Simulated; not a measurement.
# Optical response of a layer of ZnH2O2 (model structure), part 2 of 2

Wanted: the polarisability per area and the absorbance of a ZnH2O2 (model structure) sheet. The cell was made here by substitution or stacking, whether or not such a phase is known.

DFT, PBE, plane-wave PAW, default files, scalar-relativistic, independent-particle optical response without local fields.

So far: The starting structure; Relaxation.

## Step 3: Ground state and bands

The self-consistent density comes first; it also tells whether there is a gap, which decides the occupations and the need for a Drude term.

This step: DFT, PBE, plane-wave PAW, default files, scalar-relativistic, ground state.

The cell differs from the one that the last finished run ended in (c 31.651 → 18.990 Å).

Contents of input.yaml:

```yaml
crystal:
  lattice:
    - [3.2378661932, -2.8e-09, 0.0]
    - [-1.6189330942, 2.8040743788, 0.0]
    - [0.0, 0.0, 18.99]
  atoms:
    - { symbol: Zn, position: [0.3333333333, 0.6666666667, 0.5] }
    - { symbol: O, position: [0.0, 0.0, 0.5541188449] }
    - { symbol: O, position: [0.6666666667, 0.3333333333, 0.4458811551] }
    - { symbol: H, position: [0.0, 0.0, 0.6050465996] }
    - { symbol: H, position: [0.6666666667, 0.3333333333, 0.3949534004] }
kpoints:
  mp_grid: { grid: [9, 9, 1] }
  band_path:
    path:
      - [0.0, 0.0, 0.0]
      - [0.5, 0.0, 0.0]
      - [0.33333333, 0.33333333, 0.0]
      - [0.0, 0.0, 0.0]
    npoints: 20
scf:
  occupations: { method: fermi_dirac, width: 0.05 }
  n_extra_bands: 9
hamiltonian:
  xc: pbe
  pseudopotentials: { kind: paw }
output:
  forces: true
  stress: true
  populations: true
  write_bands: true
  write_density: true
  write_potential: true
  elf: true
  volumetric_format: npy
```

Run with:

```console
$ dft run input.yaml --threads 4 --pin off --max-ram 8192MiB --backend cpu --events-out ev --progress --plain --runs-dir out
```

Numbers of over 12 decimals in the logs are rounded to 6 here.

Log:

```text
[...]
Crystal: 5 atoms, lattice volume = 172.414 Å³
Basis set: ecut = 420 eV, 3447 PW (Γ), exchange–correlation on 48×48×256 points (8 copies of the dense FFT grid, shifted against one another)
Bands: 22, of which v1, the nominal top of the filled ones, is band 13 counted from 1 (12 counted from 0)
Symmetry: 12 space group operations
[...]
k-points: 12 of 81
[...]
SCF iter   1: F=—  HF=-4486.220567 eV  |F-HF|=—  |Δ(HF+E_count)|=         —  Δρ=1.63e-3  dr2=5.93e-3  ethr=1.77e-3  ⟨swp⟩=6.4  Hψ=1398  notcnv=0  defer=2
[...]
SCF iter   7: F=-4486.219447 eV  HF=-4486.219447 eV  |F-HF|=4.56e-9  |Δ(HF+E_count)|=   1.41e-7  Δρ=4.16e-6  dr2=1.55e-8  ethr=3.85e-10  ⟨swp⟩=14.5  Hψ=2024  notcnv=0
SCF 1 converged in 7 iterations: F = -4486.219447 eV  dr2 = 1.55e-8
[...]
NSCF: frozen V_eff on 61 k-points
SCF converged after 7 iterations
Free energy (F): -4486.219447 eV
[...]
Internal energy: -4486.219447 eV  (E = F + TS)
E sigma→0 (E₀):  -4486.219447 eV
Fermi energy:    -0.779269 eV
[...]
--- Forces (eV/Å), atoms counted from 1 ---
  atom   1  Zn    -0.00000000     0.00000000     0.00000000
  atom   2  O     -0.00000000    -0.00000000    -0.00001830
  atom   3  O      0.00000000     0.00000000     0.00001830
  atom   4  H      0.00000000     0.00000000     0.00087426
  atom   5  H     -0.00000000    -0.00000000    -0.00087426
  max |Σ_I F_I| component: 1.08e-19 eV/Å
--- Stress (GPa, compression-positive) ---
       -0.010437       0.000000      -0.000000
       -0.000000      -0.010437       0.000000
       -0.000000       0.000000       0.004239
  P = ⅓ Tr σ = -0.0055 GPa (-0.055 kbar)
--- Band table (eV; the first three rows and the last of 12) ---
  k-point 0: bands = [... 9 lower, -3.0013, -3.0013, -2.0354, -2.0354, 0.3304, 1.0934, 2.0325, 2.9732, ... 5 higher]
  k-point 1: bands = [... 9 lower, -3.4242, -3.0928, -2.3331, -2.0529, 0.7335, 1.3294, 2.2954, 3.2214, ... 5 higher]
  k-point 2: bands = [... 9 lower, -4.1677, -3.3678, -3.0075, -2.0683, 1.6286, 1.9777, 3.0479, 3.9165, ... 5 higher]
  k-point 11: bands = [... 9 lower, -5.3052, -4.1675, -3.1777, -3.1777, 5.7706, 5.7706, 6.1403, 7.0003, ... 5 higher]
--- Löwdin populations: 5 sites ---
  site symbol       q [e]
     0     Zn     10.5434
     1      O      6.9830
     2      O      6.9830
     3      H      0.6193
     4      H      0.6193
  spilling = 0.009690 (of n_electrons = 26.000000)
```

It took 0.82 s on 4 threads of AMD EPYC 9R45, shared host; peak memory 0.52 GiB; 2.8 s of CPU time.

Reading the cycles: dr2 is the Hartree energy of the density residual (eV), the measure of convergence; HF is the Harris–Foulkes estimate of the energy, which meets the free energy F at convergence.

Numbers from this step:

- free energy: -4486.2194 eV
- Fermi energy: -0.7793 eV
- gap by band count: 2.366 eV
- electrons: 26
- symmetry operations: 12
- gap on the k-mesh: 2.366 eV
- gap on the path: 2.366 eV
- least direct gap on the path: 2.366 eV

There is a gap, 2.37 eV on the path, so no carriers' term is needed.

Electronic bands along the path, in eV, zero at the Fermi level; v1 is the highest filled band, c1 the lowest empty one:

```tsv
point	v4	v3	v2	v1	c1	c2	c3	c4
Γ	-2.22	-2.22	-1.26	-1.26	1.11	1.87	2.81	3.75
halfway	-3.55	-2.68	-2.41	-1.29	2.67	2.98	4.08	4.93
M	-3.98	-3.33	-3.33	-1.26	5.24	5.42	6.41	6.53
halfway	-4.14	-3.72	-2.72	-1.73	5.71	5.84	6.74	6.88
K	-4.53	-3.39	-2.40	-2.40	6.55	6.55	6.92	7.78
halfway	-3.80	-3.18	-1.96	-1.71	3.11	3.32	4.49	5.32
Γ	-2.22	-2.22	-1.26	-1.26	1.11	1.87	2.81	3.75
```

ELF in the ca plane at fractional y = 0.000, with atoms of O and H within 0.2 Å of it. It is the smooth field of the valence electrons, not physical close to the nuclei.

Values, 5 rows by 16 columns, each cell a mean:
```
0.00 0.00 0.00 0.00 0.00 0.00 0.03 0.06 0.60 0.77 0.46 0.01 0.00 0.00 0.00 0.00
0.00 0.00 0.00 0.00 0.00 0.03 0.20 0.25 0.25 0.30 0.07 0.00 0.00 0.00 0.00 0.00
0.00 0.00 0.00 0.00 0.00 0.06 0.32 0.34 0.11 0.06 0.01 0.00 0.00 0.00 0.00 0.00
0.00 0.00 0.00 0.00 0.00 0.02 0.14 0.18 0.38 0.47 0.16 0.00 0.00 0.00 0.00 0.00
0.00 0.00 0.00 0.00 0.00 0.00 0.01 0.04 0.59 0.79 0.55 0.01 0.00 0.00 0.00 0.00
```
Atoms in or near the plane, at fractional coordinates: O at (0.55, 0.00), H at (0.61, 0.00).

Valence density in the ca plane at fractional y = 0.000, with atoms of O and H within 0.2 Å of it. It is the smooth field of the valence electrons, not physical close to the nuclei.

Ten steps, logarithmic in the rise over the least value, from '0' (0.0 e/Å³) to '9' (6.8 e/Å³), each cell a mean:
```
00000000000000000000114798641000000000000000
00000000000000000011223565320000000000000000
00000000000000000123333332100000000000000000
00000000000000000124443221000000000000000000
00000000000000000123433221100000000000000000
00000000000000000012223443210000000000000000
00000000000000000001113687531000000000000000
00000000000000000000014899751000000000000000
```
Atoms in or near the plane, at fractional coordinates: O at (0.55, 0.00), H at (0.61, 0.00).

## Step 4: Spectrum

With the density converged, the vertical transitions are summed over the zone.

This step: DFT, PBE, plane-wave PAW, default files, scalar-relativistic, independent-particle optical response without local fields.

input.yaml, the sections that differ from step 3:

```yaml
kpoints:
  mp_grid: { grid: [9, 9, 1] }
scf:
  occupations: { method: fixed }
output:
  optics:
    e_range: [0, 20]
    de: 0.05
    sigma: 0.05
    nscf_kmesh: { grid: [15, 15, 1] }
    bands: { spectra_wanted_up_to: 20 }
# crystal, hamiltonian: as in step 3
```

Log:

```text
[...]
Crystal: 5 atoms, lattice volume = 172.414 Å³
Basis set: ecut = 420 eV, 3447 PW (Γ)
Bands: 18, of which v1, the nominal top of the filled ones, is band 13 counted from 1 (12 counted from 0)
Symmetry: 12 space group operations
[...]
k-points: 12 of 81
[...]
SCF iter   1: F=—  HF=-4486.220779 eV  |F-HF|=—  |Δ(HF+E_count)|=         —  Δρ=1.63e-3  dr2=5.91e-3  ethr=1.77e-3  ⟨swp⟩=4.4  Hψ=940  notcnv=0  defer=35
[...]
SCF iter   9: F=-4486.219459 eV  HF=-4486.219459 eV  |F-HF|=3.64e-12  |Δ(HF+E_count)|=  1.56e-10  Δρ=9.28e-8  dr2=7.30e-12  ethr=1.00e-12  ⟨swp⟩=9.6  Hψ=1264  notcnv=0
SCF 1 converged in 9 iterations: F = -4486.219459 eV  dr2 = 7.30e-12
[...]
output.optics: what the bands over the 68 summed would add to eps1, eps2 and the energy-loss function is held between a lower and an upper bound (7 Lanczos steps). eps1, eps2 and their loss function (loss_summed_bands) are given on every row as the summed bands alone make them. Along an axis, on a row where the two bounds hold the loss function to about 1 % of the greater of itself and 0.5 % of |1/eps|, its cell (loss_completed) is given, with the completed eps1 and eps2 that it is formed of (a cell that is left empty reads nan in the table and null in the record). The two bounds hold it so along every axis on all 401 rows up to 20.000 eV. [rest of the remark cut]
SCF converged after 9 iterations
Free energy (F): -4486.219459 eV
[...]
Internal energy: -4486.219459 eV  (E = F + TS)
E sigma→0 (E₀):  -4486.219459 eV
Fermi energy:    -2.035416 eV
[...]
--- Band table (eV; the first three rows and the last of 12) ---
  k-point 0: bands = [... 9 lower, -3.0012, -3.0012, -2.0354, -2.0354, 0.3308, 1.0949, 2.0336, 2.9793, ... 1 higher]
  k-point 1: bands = [... 9 lower, -3.4242, -3.0928, -2.3332, -2.0529, 0.7340, 1.3309, 2.2960, 3.2276, ... 1 higher]
  k-point 2: bands = [... 9 lower, -4.1676, -3.3678, -3.0075, -2.0683, 1.6293, 1.9791, 3.0480, 3.9228, ... 1 higher]
  k-point 11: bands = [... 9 lower, -5.3054, -4.1674, -3.1777, -3.1777, 5.7721, 5.7721, 6.1403, 7.0000, ... 1 higher]
```

Wall time 6.2 s (4 threads); peak memory 1.1 GiB.

Read-outs, printed or worked out from the files:

| Property | Result |
| --- | --- |
| static polarisability along x | 0.9401 Å |
| onset (0.5 % absorbance, or the direct gap if higher) | 3.114 eV |
| strongest absorbance peak | 14.24 eV |
| peak absorbance | 12.01 % |
| least direct gap on the mesh | 2.366 eV |
| bands summed | 68 |
| spectra valid up to | 25.94 eV |
| program's estimate of the k-sum error in Im epsilon | 0.05 % |
| electrons in the f-sum | 10.67 |

The absorbance of the free sheet, E ∥ x or y has structure finer than the step of the table below, so its rows give means over 1 eV, whole bins alone (the curve runs from 0 to 20 eV). Peaks (eV: height): 9.2: 6.52, 10.8: 6.45, 14.2: 12.0, 14.9: 11.3, 16.8: 6.47, 18.5: 5.46, 19.4: 5.39.

The absorbance of the free sheet, E ∥ x or y by photon energy; means over each step:

```tsv
photon energy (eV)	absorbance of the free sheet, E ∥ x or y (%)
1	0
2	0.00632
3	0.689
4	1.60
5	1.32
6	1.85
7	2.86
8	3.73
9	5.91
10	5.51
11	5.52
12	5.17
13	6.48
14	8.72
15	7.52
16	5.81
17	5.12
18	4.75
19	4.54
```

The Im polarisability per area, E ∥ x or y has structure finer than the step of the table below, so its rows give means over 1 eV, whole bins alone (the curve runs from 0 to 20 eV). Peaks (eV: height): 3.4: 1.08, 6.5: 0.701, 9.2: 1.19, 10.8: 1.000, 14.2: 1.51, 14.9: 1.34.

Im polarisability per area, E ∥ x or y against photon energy; means over each step:

```tsv
photon energy (eV)	Im polarisability per area, E ∥ x or y (Å)
1	0
2	0.00405
3	0.338
4	0.649
5	0.418
6	0.490
7	0.660
8	0.757
9	1.10
10	0.918
11	0.836
12	0.714
13	0.839
14	1.08
15	0.859
16	0.606
17	0.501
18	0.435
19	0.394
```

Table of Re polarisability per area, E ∥ x or y by photon energy:

```tsv
photon energy (eV)	Re polarisability per area, E ∥ x or y (Å)
0.0	0.940
0.5	0.946
1.0	0.964
1.5	1.000
2.0	1.07
2.5	1.22
3.0	1.40
3.5	1.10
4.0	0.728
4.5	0.737
5.0	0.997
5.5	0.817
6.0	0.995
6.5	0.862
7.0	0.873
7.5	0.810
8.0	0.948
8.5	0.842
9.0	0.670
9.5	0.218
10.0	0.343
10.5	0.231
11.0	0.191
11.5	0.222
12.0	0.311
12.5	0.369
13.0	0.240
13.5	0.295
14.0	0.255
14.5	-0.279
15.0	-0.675
15.5	-0.326
16.0	-0.208
16.5	-0.269
17.0	-0.379
17.5	-0.254
18.0	-0.185
18.5	-0.256
19.0	-0.192
19.5	-0.288
20.0	-0.232
```

## Step 5: Static response with local fields

Perturbation theory gives the static response with local fields and the functional's kernel, and it needs no empty bands.

This step: DFT, PBE, plane-wave PAW, default files, scalar-relativistic, static field response by perturbation theory with local fields.

input.yaml, the sections that differ from step 4:

```yaml
crystal:
  lattice:
    - [3.2378661932, -2.8e-09, 0.0]
    - [-1.6189330942, 2.8040743788, 0.0]
    - [0.0, 0.0, 18.99]
  atoms:
    - { symbol: Zn, position: [0.3333333333, 0.6666666667, 0.5] }
    - { symbol: O, position: [0.0, 0.0, 0.5541188449] }
    - { symbol: O, position: [0.6666666667, 0.3333333333, 0.4458811551] }
    - { symbol: H, position: [0.0, 0.0, 0.6050465996] }
    - { symbol: H, position: [0.6666666667, 0.3333333333, 0.3949534004] }
  periodic: [true, true, false]
dielectric: {}
# kpoints, scf, hamiltonian: as in step 4
# output: removed
```

Log:

```text
[...]
Warning: crystal.symmetry: narrowed to the stabiliser of the run's FFT grids — unitary ops 12 → 6. A dielectric: run reduces its k-points by its symmetry operations and, unless it solves one direction alone, fills in the field directions that it does not solve by them, which is exact only for operations that map its FFT grids onto themselves: under any other, a row that it fills in would bear another direction's share of the grids' error, or an atom's Born charges a like atom's. Excluded: 6 operations. The run can therefore solve more perturbations, solve them on more k-points, or both, and cost more. [rest of the remark cut]
[...]
Crystal: 5 atoms, lattice volume = 288.532 Å³
Basis set: ecut = 420 eV, 5735 PW (Γ), exchange–correlation on 48×48×432 points (8 copies of the dense FFT grid, shifted against one another)
Bands: 18, of which v1, the nominal top of the filled ones, is band 13 counted from 1 (12 counted from 0)
Symmetry: 12 space group operations
k-points: 25 of 81 (irreducible under 2 space group operations, time reversal used)
[...]
SCF iter   1: F=—  HF=-4486.220699 eV  |F-HF|=—  |Δ(HF+E_count)|=         —  Δρ=1.27e-3  dr2=6.00e-3  ethr=1.77e-3  ⟨swp⟩=5.2  Hψ=2043  notcnv=0  defer=75
[...]
SCF iter   9: F=-4486.219412 eV  HF=-4486.219412 eV  |F-HF|=9.73e-11  |Δ(HF+E_count)|=   1.28e-8  Δρ=7.38e-8  dr2=1.22e-11  ethr=1.00e-12  ⟨swp⟩=12.3  Hψ=2717  notcnv=0
SCF 1 converged in 9 iterations: F = -4486.219412 eV  dr2 = 1.22e-11
[...]
DFPT response loops at Γ: preconditioner auto → none (the input reference at scf.mixing.eps_inf says where Resta's filter doesn't serve); β = 0.50; Broyden in place of MSR1
── the response to a field inside a basis, on 10×10×1 k-points: an SCF that follows is theirs, and a resumed run solves both again ──
Bands: 14, of which v1, the nominal top of the filled ones, is band 13 counted from 1 (12 counted from 0)
k-points: 30 of 100 (irreducible under 2 space group operations, time reversal used)
[...]
Eigensolver: Dense (30 Hₖ)
SCF iter   1: F=—  HF=-4486.222851 eV  |F-HF|=—  |Δ(HF+E_count)|=         —  Δρ=2.08e-4  dr2=2.91e-5  ethr=1.00e-1
[...]
SCF iter   4: F=-4486.222857 eV  HF=-4486.222857 eV  |F-HF|=1.85e-8  |Δ(HF+E_count)|=   1.72e-6  Δρ=3.50e-6  dr2=1.46e-8  ethr=1.59e-8
SCF 1 converged in 4 iterations: F = -4486.222857 eV  dr2 = 1.46e-8
[...]
SCF converged after 9 iterations
Free energy (F): -4486.219412 eV
[...]
Internal energy: -4486.219412 eV  (E = F + TS)
E sigma→0 (E₀):  -4486.219412 eV
Fermi energy:    -4.010316 eV
[...]
--- Band table (eV; the first three rows and the last of 25) ---
  k-point 0: bands = [... 9 lower, -4.9763, -4.9763, -4.0103, -4.0103, -1.6434 (-1.6434°), -0.8882 (-0.8882°), 0.1344, 0.2654, ... 1 higher]
  k-point 1: bands = [... 9 lower, -5.3992, -5.0678, -4.3081, -4.0279, -1.2397 (-1.2397°), -0.6523 (-0.6523°), 0.3918, 0.5028, ... 1 higher]
  k-point 2: bands = [... 9 lower, -6.1427, -5.3428, -4.9826, -4.0433, -0.3436 (-0.3436°), -0.0028 (-0.0028°), 1.1326, 1.2055, ... 1 higher]
  k-point 24: bands = [... 9 lower, -7.0554, -6.3414, -4.8907, -4.7406, 1.5297 (1.5297°), 1.6161 (1.6161°), 3.0181, 3.0671, ... 1 higher]
  ° read free of the cell's end (the report's vacuum.weakly_bound_levels)
--- Dielectric response (ions clamped): 3 representative field directions + reference, inside a basis on a mesh of 100 k-points (Σ response iterations 15) ---
  ε∞ (high-frequency dielectric tensor):
        1.366844    -0.000000     0.000000
       -0.000000     1.366844    -0.000000
        0.000000    -0.000000     1.112702
  α∞ (the layer's polarisability for a field applied outside it; Å, Gaussian; ε∞ is over the cell's 31.779 Å):
        0.927719    -0.000000     0.000000
       -0.000000     0.927719    -0.000000
        0.000000    -0.000000     0.285014
  Born effective charges Z* (e; rows j = field, columns β = displacement):
    site 0:
         2.44527   -0.00000    0.00000
        -0.00000    2.44527   -0.00000
         0.00000   -0.00000    0.59043
    site 1:
        -1.49563    0.00000   -0.00000
         0.00000   -1.49563    0.00000
        -0.00000    0.00000   -0.32072
    site 2:
        -1.49563    0.00000   -0.00000
         0.00000   -1.49563    0.00000
        -0.00000    0.00000   -0.32072
    site 3:
         0.27299    0.00000   -0.00000
        -0.00000    0.27299    0.00000
        -0.00000    0.00000    0.02551
    site 4:
         0.27299    0.00000   -0.00000
        -0.00000    0.27299    0.00000
        -0.00000    0.00000    0.02551
  Z* charge neutrality: 2.417e-3 e pre-enforcement
  solved inside a basis spanned on kpoints, on 10×10×1 k-points, its susceptibility summed on 14×14×1: ε∞ is read to err by 2.1e-3, Z* by 1.4e-2 e (field_mesh: kpoints solves on kpoints); Z* is corrected for what the basis lacks
```

It took 11 s on 4 threads; peak memory 1.1 GiB; 38 s of CPU time.

Numbers from this step:

- static polarisability along x: 0.9277 Å

Polarisability per area with local fields (Å):

```
0.9277 0.0000 0.0000
0.0000 0.9277 0.0000
0.0000 0.0000 0.2850
```

Diagonal elements. Born, by row:

```tsv
atom	Z*xx (e)	Z*yy (e)	Z*zz (e)
Zn1	2.445	2.445	0.59
O2	-1.496	-1.496	-0.321
O3	-1.496	-1.496	-0.321
H4	0.273	0.273	0.026
H5	0.273	0.273	0.026
```

The principal values of the polarisability per area with local fields are 0.2850, 0.9277 and 0.9277 Å.

## Step 6: Summary of results

```
gap on the path                                                   : 2.37 eV
least direct gap on the path                                      : 2.37 eV
static polarisability along x                                     : 0.940 Å
onset (0.5 % absorbance, or the direct gap if higher)             : 3.11 eV
strongest absorbance peak                                         : 14.2 eV
peak absorbance                                                   : 12.0 %
static polarisability along x (static response with local fields) : 0.928 Å
```

In words: At this level (PBE, independent particles) the ZnH2O2 sheet has a static in-plane polarisability of 0.94 Å (0.93 Å with local fields) and absorbs 0.0 % of green light at normal incidence. The gap on the path is direct, 2.37 eV. The absorbance passes 0.5 % only at 3.11 eV, 0.75 eV above the least direct gap: the lowest transitions are weak or forbidden for this polarisation, or few states take part. In the base run the highest peak of the absorbance is 12.0 % of normally incident light, at 14.24 eV (E ∥ x, up to 20 eV). With local fields and the functional's kernel the static response is 0.928 against 0.940 for independent particles (-1 %). In the base spectrum excitons and phonon-assisted transitions are missing, and so are local fields; PBE gaps are as a rule too small, which pulls the onset down and the polarisability up. In the base run ε includes the program's bounded estimate of what the bands above those summed add. In the base run the cell is 19.0 Å high, and the in-plane polarisability is (ε − 1) times that height over 4π; a run in another cell uses its own height.

[Logs are printed without paths, hosts, clocks, repeated set-up lines and the standing remarks that a program may print on its own settings, such as how far it seeks lower states.]

[Hosts, paths, dates, database ids (printed as entryN), source tags and the programs' standing remarks are cut or masked in the printed files.]
